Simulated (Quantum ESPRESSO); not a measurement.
# GaAs (F-43m): a volume series of phonon spectra, part 2 of 6

Wanted: mode Grüneisen parameters of GaAs and a free-energy fit over volumes.

Experimental results on record:
- volume expansion coefficient 16.2 1e-6/K, heat capacity C_P per formula unit 46.8 J/mol/K and bulk modulus 74.8 GPa near room temperature (given in “High-Throughput Prediction of Finite-Temperature Properties using the Quasi-Harmonic Approximation”, 2016, arXiv:1603.06924)

Quantum ESPRESSO 7.5; DFT LDA, scalar-relativistic, plane waves, GBRV ultrasoft pseudopotentials.

So far. Step 2 (Probe on a coarse mesh): The start is under -2.4 GPa at this level and looks like an insulator or semiconductor on this mesh.

### 3. Relaxation

Phonons are second derivatives about a minimum, so cell and atoms are relaxed first, inside the symmetry of the start.

relax.in

```
&CONTROL
  calculation   = 'vc-relax'
  prefix        = 'x'
  outdir        = './tmp'
  pseudo_dir    = './pseudo'
  tprnfor       = .true.
  tstress       = .true.
  forc_conv_thr = 2.0d-05
  etot_conv_thr = 1.0d-07
  nstep         = 40
/
&SYSTEM
  ibrav       = 0
  nat         = 2
  ntyp        = 2
  ecutwfc     = 45.0
  ecutrho     = 270.0
  occupations = 'smearing'
  smearing    = 'gaussian'
  degauss     = 0.002
/
&ELECTRONS
  conv_thr         = 1.0d-11
  mixing_beta      = 0.7
  electron_maxstep = 100
/
&IONS
/
&CELL
  press_conv_thr = 0.1
/
ATOMIC_SPECIES
 Ga     69.7230  Ga.upf
 As     74.9216  As.upf
CELL_PARAMETERS angstrom
     0.000000000    2.826850000    2.826850000
     2.826850000    0.000000000    2.826850000
     2.826850000    2.826850000    0.000000000
ATOMIC_POSITIONS crystal
 Ga     0.000000000   0.000000000   0.000000000
 As     0.250000000   0.250000000   0.250000000
K_POINTS automatic
 12 12 12 0 0 0
```

Started as:

```sh
OMP_NUM_THREADS=1 mpirun -n 8 pw.x -nk 8 -in relax.in > relax.out
```

The log of the run:

```text
[banner, memory and clock lines left out]
Program PWSCF v.7.5

     Message from routine setup:
     using ibrav=0 with symmetry is DISCOURAGED, use correct ibrav instead

     G-vector sticks info

     bravais-lattice index     =            0
     lattice parameter (alat)  =       7.5547  a.u.
     unit-cell volume          =     304.8842 (a.u.)^3
     number of atoms/cell      =            2
     number of atomic types    =            2
     number of electrons       =        24.00
     number of Kohn-Sham states=           16
     kinetic-energy cutoff     =      45.0000  Ry
     charge density cutoff     =     270.0000  Ry
     scf convergence threshold =      1.0E-11
     mixing beta               =       0.7000
     number of iterations used =            8  plain     mixing
     energy convergence thresh.=      1.0E-07
     force convergence thresh. =      2.0E-05
     press convergence thresh. =      1.0E-01
     Exchange-correlation= SLA  PZ   NOGX NOGC
                           (   1   1   0   0   0   0   0)
     nstep                     =           40

     celldm(1)=   7.554690  celldm(2)=   0.000000  celldm(3)=   0.000000
     celldm(4)=   0.000000  celldm(5)=   0.000000  celldm(6)=   0.000000

     crystal axes: (cart. coord. in units of alat)
               a(1) = (   0.000000   0.707107   0.707107 )
               a(2) = (   0.707107   0.000000   0.707107 )
               a(3) = (   0.707107   0.707107   0.000000 )

     reciprocal axes: (cart. coord. in units 2 pi/alat)
               b(1) = ( -0.707107  0.707107  0.707107 )
               b(2) = (  0.707107 -0.707107  0.707107 )
               b(3) = (  0.707107  0.707107 -0.707107 )

     PseudoPot. # 1 for Ga read from file:
     ./pseudo/Ga.upf
     Pseudo is Ultrasoft + core correction, Zval = 19.0
     Using radial grid of  871 points,  6 beta functions with:
                l(1) =   0
                l(2) =   0
                l(3) =   1
                l(4) =   1
                l(5) =   2
                l(6) =   2
     Q(r) pseudized with  8 coefficients,  rinner =    1.250   1.250   1.250
                                                       1.250   1.250

     PseudoPot. # 2 for As read from file:
     ./pseudo/As.upf
     Pseudo is Ultrasoft + core correction, Zval =  5.0
     Using radial grid of  875 points,  6 beta functions with:
                l(1) =   0
                l(2) =   0
                l(3) =   1
                l(4) =   1
                l(5) =   2
                l(6) =   2
     Q(r) pseudized with  8 coefficients,  rinner =    1.300   1.300   1.300
                                                       1.300   1.300

     atomic species   valence    mass     pseudopotential
     Ga               19.00    69.72300     Ga( 1.00)
     As                5.00    74.92160     As( 1.00)

     24 Sym. Ops. (no inversion) found

   Cartesian axes

     site n.     atom                  positions (alat units)
         1        Ga     tau(   1) = (   0.0000000   0.0000000   0.0000000  )
         2        As     tau(   2) = (   0.3535534   0.3535534   0.3535534  )

     number of k points=    72  Gaussian smearing, width (Ry)=  0.0020
                       cart. coord. in units 2pi/alat
        k(    1) = (   0.0000000   0.0000000   0.0000000), wk =   0.0011574
        k(    2) = (   0.0589256   0.0589256  -0.0589256), wk =   0.0092593
        k(    3) = (   0.1178511   0.1178511  -0.1178511), wk =   0.0092593
        k(    4) = (   0.1767767   0.1767767  -0.1767767), wk =   0.0092593
        k(    5) = (   0.2357023   0.2357023  -0.2357023), wk =   0.0092593
        k(    6) = (   0.2946278   0.2946278  -0.2946278), wk =   0.0092593
        k(    7) = (  -0.3535534  -0.3535534   0.3535534), wk =   0.0046296
        k(    8) = (   0.1178511   0.0000000  -0.0000000), wk =   0.0069444
        k(    9) = (   0.1767767   0.0589256  -0.0589256), wk =   0.0277778
        k(   10) = (   0.2357023   0.1178511  -0.1178511), wk =   0.0277778
        k(   11) = (   0.2946278   0.1767767  -0.1767767), wk =   0.0277778
        k(   12) = (   0.3535534   0.2357023  -0.2357023), wk =   0.0277778
        k(   13) = (  -0.2946278  -0.4124790   0.4124790), wk =   0.0277778
        k(   14) = (  -0.2357023  -0.3535534   0.3535534), wk =   0.0277778
        k(   15) = (  -0.1767767  -0.2946278   0.2946278), wk =   0.0277778
        k(   16) = (  -0.1178511  -0.2357023   0.2357023), wk =   0.0277778
[...]
Dense  grid:    22995 G-vectors     FFT dimensions: (  40,  40,  40)

     Smooth grid:    12387 G-vectors     FFT dimensions: (  36,  36,  36)

     Initial potential from superposition of free atoms

     starting charge      22.9998, renormalised to      24.0000
     Starting wfcs are   16 randomized atomic wfcs

     per-process dynamical memory:    31.2 Mb

     Self-consistent Calculation

     iteration #  1     ecut=    45.00 Ry     beta= 0.70
     Davidson diagonalization with overlap
     ethr =  1.00E-02,  avg # of iterations =  4.1

     total energy              =    -450.35266660 Ry
     estimated scf accuracy    <       6.78547658 Ry

     iteration #  2     ecut=    45.00 Ry     beta= 0.70
     Davidson diagonalization with overlap
     ethr =  1.00E-02,  avg # of iterations =  3.0

     total energy              =    -454.04533740 Ry
     estimated scf accuracy    <       6.88166107 Ry

     iteration #  3     ecut=    45.00 Ry     beta= 0.70
     Davidson diagonalization with overlap
     ethr =  1.00E-02,  avg # of iterations =  2.0

     total energy              =    -454.85710853 Ry
     estimated scf accuracy    <       0.42667925 Ry

     iteration #  4     ecut=    45.00 Ry     beta= 0.70
     Davidson diagonalization with overlap
     ethr =  1.78E-03,  avg # of iterations =  1.0

     total energy              =    -454.80222050 Ry
     estimated scf accuracy    <       0.13854374 Ry

     iteration #  5     ecut=    45.00 Ry     beta= 0.70
     Davidson diagonalization with overlap
     ethr =  5.77E-04,  avg # of iterations =  2.0

     total energy              =    -454.82483385 Ry
     estimated scf accuracy    <       0.00289737 Ry

     iteration #  6     ecut=    45.00 Ry     beta= 0.70
     Davidson diagonalization with overlap
     ethr =  1.21E-05,  avg # of iterations =  4.9

     total energy              =    -454.82597952 Ry
     estimated scf accuracy    <       0.00005181 Ry

     iteration #  7     ecut=    45.00 Ry     beta= 0.70
     Davidson diagonalization with overlap
     ethr =  2.16E-07,  avg # of iterations =  5.1

[...]
1.300   1.300

     atomic species   valence    mass     pseudopotential
     Ga               19.00    69.72300     Ga( 1.00)
     As                5.00    74.92160     As( 1.00)

     24 Sym. Ops. (no inversion) found

   Cartesian axes

     site n.     atom                  positions (alat units)
         1        Ga     tau(   1) = (  -0.0000000   0.0000000   0.0000000  )
         2        As     tau(   2) = (   0.3504241   0.3504241   0.3504241  )

     number of k points=    72  Gaussian smearing, width (Ry)=  0.0020
                       cart. coord. in units 2pi/alat
[...]
k(   65) = (  -0.2378071  -0.4756142   0.7134213), wk =   0.0277778
        k(   66) = (  -0.1783553  -0.4161624   0.6539695), wk =   0.0555556
        k(   67) = (  -0.1189035  -0.3567106   0.5945177), wk =   0.0277778
        k(   68) = (  -0.1189035  -0.4756142   0.7134213), wk =   0.0277778
        k(   69) = (  -0.0594518  -0.4161624   0.6539695), wk =   0.0555556
        k(   70) = (  -0.0000000  -0.3567106   0.5945177), wk =   0.0277778
        k(   71) = (  -0.7134213   0.2378071   0.0000000), wk =   0.0138889
        k(   72) = (  -0.7134213   0.3567106   0.0000000), wk =   0.0069444

     Dense  grid:    22219 G-vectors     FFT dimensions: (  40,  40,  40)

     Smooth grid:    12039 G-vectors     FFT dimensions: (  32,  32,  32)

     Initial potential from superposition of free atoms

     starting charge      22.9998, renormalised to      24.0000
     Starting wfcs are   16 randomized atomic wfcs

     per-process dynamical memory:    37.2 Mb

     Self-consistent Calculation

[...]
total energy              =    -454.82633489 Ry
[...]
iteration #  9     ecut=    45.00 Ry     beta= 0.70
     Davidson diagonalization with overlap
     ethr =  6.72E-09,  avg # of iterations =  3.0

     total energy              =    -454.82633570 Ry
     estimated scf accuracy    <       0.00000062 Ry

     iteration # 10     ecut=    45.00 Ry     beta= 0.70
     Davidson diagonalization with overlap
     ethr =  2.58E-09,  avg # of iterations =  2.0

     total energy              =    -454.82633576 Ry
     estimated scf accuracy    <       0.00000004 Ry

     iteration # 11     ecut=    45.00 Ry     beta= 0.70
     Davidson diagonalization with overlap
     ethr =  1.59E-10,  avg # of iterations =  3.8

     total energy              =    -454.82633578 Ry
     estimated scf accuracy    <          3.4E-10 Ry

     iteration # 12     ecut=    45.00 Ry     beta= 0.70
     Davidson diagonalization with overlap
     ethr =  1.43E-12,  avg # of iterations =  5.9

     total energy              =    -454.82633579 Ry
     estimated scf accuracy    <          1.4E-10 Ry

     iteration # 13     ecut=    45.00 Ry     beta= 0.70
     Davidson diagonalization with overlap
     ethr =  5.99E-13,  avg # of iterations =  2.1

     total energy              =    -454.82633579 Ry
     estimated scf accuracy    <          2.8E-11 Ry

     iteration # 14     ecut=    45.00 Ry     beta= 0.70
     Davidson diagonalization with overlap
     ethr =  1.16E-13,  avg # of iterations =  2.3

     total energy              =    -454.82633579 Ry
     estimated scf accuracy    <          2.2E-12 Ry

     iteration # 15     ecut=    45.00 Ry     beta= 0.70
     Davidson diagonalization with overlap
     ethr =  1.00E-13,  avg # of iterations =  2.0

     total energy              =    -454.82633579 Ry
     estimated scf accuracy    <          1.0E-12 Ry

     iteration # 16     ecut=    45.00 Ry     beta= 0.70
     Davidson diagonalization with overlap
     ethr =  1.00E-13,  avg # of iterations =  1.0

     End of self-consistent calculation

          k = 0.0000 0.0000 0.0000 (  1459 PWs)   bands (ev):

[...]
k = 0.3567 0.0000 0.0000 (  1491 PWs)   bands (ev):

[...]
k = 0.4162 0.0595-0.0595 (  1515 PWs)   bands (ev):

[...]
k = 0.4756 0.1189-0.1189 (  1505 PWs)   bands (ev):

[...]
k = 0.0000-0.3567 0.3567 (  1522 PWs)   bands (ev):

[...]
k = 0.4756 0.0000-0.0000 (  1527 PWs)   bands (ev):

[...]
k = 0.5351 0.0595-0.0595 (  1520 PWs)   bands (ev):

[...]
k = 0.5945 0.0000-0.0000 (  1524 PWs)   bands (ev):

[...]
k =-0.7134 0.0000 0.0000 (  1524 PWs)   bands (ev):

[...]
k = 0.2378 0.1189 0.0000 (  1502 PWs)   bands (ev):

[...]
k = 0.2973 0.1784-0.0595 (  1510 PWs)   bands (ev):

[...]
k = 0.3567 0.2378-0.1189 (  1517 PWs)   bands (ev):

[...]
k = 0.3567 0.1189 0.0000 (  1507 PWs)   bands (ev):

[...]
k = 0.4162 0.1784-0.0595 (  1516 PWs)   bands (ev):

[...]
k = 0.0000-0.2378 0.3567 (  1522 PWs)   bands (ev):

[...]
k = 0.4756 0.1189 0.0000 (  1522 PWs)   bands (ev):

[...]
k =-0.0595-0.5351 0.6540 (  1520 PWs)   bands (ev):

[...]
k =-0.0000-0.4756 0.5945 (  1520 PWs)   bands (ev):

[...]
k =-0.7134 0.1189-0.0000 (  1532 PWs)   bands (ev):

[...]
k =-0.2378-0.4756 0.7134 (  1508 PWs)   bands (ev):

[...]
k =-0.1784-0.4162 0.6540 (  1519 PWs)   bands (ev):

[...]
k =-0.1189-0.3567 0.5945 (  1518 PWs)   bands (ev):

[...]
k =-0.1189-0.4756 0.7134 (  1523 PWs)   bands (ev):

[...]
k =-0.0595-0.4162 0.6540 (  1516 PWs)   bands (ev):

   -86.6745 -86.6744 -86.6743  -7.6794  -7.5360  -7.5227  -7.4965  -7.4781
    -3.0607   0.5438   3.4789   4.2405  10.8345  12.0236  13.0044  14.4109

          k =-0.0000-0.3567 0.5945 (  1519 PWs)   bands (ev):

   -86.6745 -86.6745 -86.6743  -7.6768  -7.5383  -7.5243  -7.4944  -7.4795
    -3.1320   0.6232   3.3634   4.4510  11.0655  12.3791  12.6445  14.2987

          k =-0.7134 0.2378 0.0000 (  1522 PWs)   bands (ev):

   -86.6747 -86.6745 -86.6742  -7.6838  -7.5310  -7.5208  -7.5004  -7.4755
    -2.9959   0.4424   3.8279   3.9672  10.4915  10.7224  14.4521  14.7413

          k =-0.7134 0.3567 0.0000 (  1540 PWs)   bands (ev):

   -86.6747 -86.6747 -86.6746  -7.6800  -7.5364  -7.5215  -7.4959  -7.4790
    -2.9794   0.4960   3.6279   3.8159  11.9651  11.9772  12.7153  13.2814

     the Fermi energy is     7.6412 ev

!    total energy              =    -454.82633579 Ry
     estimated scf accuracy    <          1.3E-14 Ry
     smearing contrib. (-TS)   =      -0.00000000 Ry
     internal energy E=F+TS    =    -454.82633579 Ry

     The total energy is F=E-TS. E is the sum of the following terms:
     one-electron contribution =    -404.51989930 Ry
     hartree contribution      =     210.11791678 Ry
     xc contribution           =     -78.91000341 Ry
     ewald contribution        =    -181.51434986 Ry

     convergence has been achieved in  16 iterations

     Forces acting on atoms (cartesian axes, Ry/au):

     atom    1 type  1   force =     0.00000000    0.00000000    0.00000000
     atom    2 type  2   force =    -0.00000000   -0.00000000    0.00000000

     Total force =     0.000000     Total SCF correction =     0.000000

     Computing stress (Cartesian axis) and pressure

          total   stress  (Ry/bohr**3)                   (kbar)     P=       -0.37
  -0.00000251  -0.00000000  -0.00000000           -0.37       -0.00       -0.00
   0.00000000  -0.00000251  -0.00000000            0.00       -0.37       -0.00
  -0.00000000  -0.00000000  -0.00000251           -0.00       -0.00       -0.37

     XML data file, charge density, pseudopotentials, collected wavefunctions
```

Run time: 24 s. Hardware: 8 MPI ranks of Arm Neoverse V2, shared host.

The steps of the relaxation:

```tsv
step	energy less that of the first step (eV)	largest force (eV/Å)	volume (Å³)
1	0.0000	0.0000	45.18
2	-0.0044	0.0000	44.74
3	-0.0071	0.0000	44.07
4	-0.0072	0.0000	43.99
5	-0.0072	0.0000	43.99
6	-0.0042	0.0000	43.99
```

```tsv
conventional cell, symmetrised	before	after	change
a (Å)	5.654	5.604	-0.9 %
b (Å)	5.654	5.604	-0.9 %
c (Å)	5.654	5.604	-0.9 %
volume (Å³/atom)	22.59	22.00	-2.6 %
```

The relaxed structure:

```
Ga As
1.0
     0.00000    2.80183    2.80183
     2.80183    0.00000    2.80183
     2.80183    2.80183    0.00000
Ga As
1 1
Direct
  0.00000 0.00000 0.00000
  0.25000 0.25000 0.25000
```

Numbers from this step:

```yaml
volume_per_atom: 22.00 Å³
pressure: -0.037 GPa
gap_on_the_k_mesh: 0.4904 eV
```

After the last step pw.x solved the final cell once more on a basis chosen for it, which moves the energy without moving the atoms.

(Continued in part 3 of 6.)

[Logs are printed without paths, hosts, clocks, repeated set-up lines and the standing remarks that a program may print on its own settings, such as how far it seeks lower states.]

[Hosts, paths, dates, database ids (printed as entryN), source tags and the programs' standing remarks are cut or masked in the printed files.]

[A step with changed settings may run another functional than the one named; its input shows which.]

[Of the runs on displaced cells, only some may be shown.]
